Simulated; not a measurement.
# C (Diamond): electron mobility, iterative against temperature, fitted and tested on a withheld row

System: C (Diamond), 2 C in the cell, space group Fd-3m. Cell as run: a = 2.547, b = 2.547, c = 2.547 Å, angles 60.0, 60.0, 60.0°, 2 atoms. From the study “Electron mobility of C (Diamond) from the Boltzmann equation”.

Method: DFT LDA, scalar-relativistic, plane waves, PAW. Settings shared by all rows: cutoff 420 eV, 8×8×8 k-mesh, fixed occupations, mobility mesh 32, 2×2×2 supercell. Impurities, carrier–carrier scattering and the bands' shift with temperature are left out. Semilocal functionals usually give gaps that are too small, and light masses that are too light along with them. The cell is held at the given size, where this functional leaves a pressure of -24.8 GPa; gaps, masses and elastic constants belong to that cell. Without spin–orbit coupling the valence top is threefold; the coupling would split off one band and change the heavy-hole masses.

Computed values, one withheld:

| temperature (K) | electron mobility, iterative (cm²/Vs) |
| --- | --- |
| 150 | 7307 |
| 200 | 4041 |
| 300 | ? |
| 400 | 788 |
| 500 | 434 |

Q: Choose a law, fit it, and give the withheld electron mobility, iterative (temperature = 300 K).

**Law.** Phonon-limited mobilities often follow a power of the temperature over a limited range, a straight line of ln μ against ln T. Only rows from 200 K up are used. In symbols, ln μ = c0 + c1 ln T, with electron mobility, iterative in cm²/Vs.

**Fit.** Least squares on 3 rows: the means are 5.8348 for ln T and 7.01557 for ln μ; the sums about the means are Sxx = 0.456635 and Sxy = -1.10357. So c1 = Sxy/Sxx = -2.4167 and c0 = 7.01557 − c1 × 5.8348 = 21.117.

| temperature (K) | ln T | ln μ | computed | fit | computed − fit |
| --- | --- | --- | --- | --- | --- |
| 200 | 5.2983 | 8.3042 | 4041 | 4074.9 | -33.9 |
| 400 | 5.9915 | 6.6695 | 788 | 763.1 | 24.9 |
| 500 | 6.2146 | 6.0730 | 434 | 445.0 | -11.0 |

The exponent is c1 = -2.42, so μ goes as T^-2.4 over this range.

**Prediction.** At temperature = 300 K, ln T = 5.7038, the fit gives ln μ = 7.3326, so the law predicts 1529.4 cm²/Vs. The computed value is 1633 cm²/Vs, 103.6 above the prediction (6.8 % of it). The row lies between fitted rows, so this is an interpolation.

The run (finite-displacement phonons and carrier mobility, LDA, C, 2 atoms in the unit cell, k-mesh 8×8×8, cutoff 420 eV, supercell 2×2×2) took 4.5 s on 1 × NVIDIA GB200 with 16 threads of Arm Neoverse V2, shared host.

[Hosts, paths, dates, database ids (printed as entryN), source tags and the programs' standing remarks are cut or masked in the printed files.]
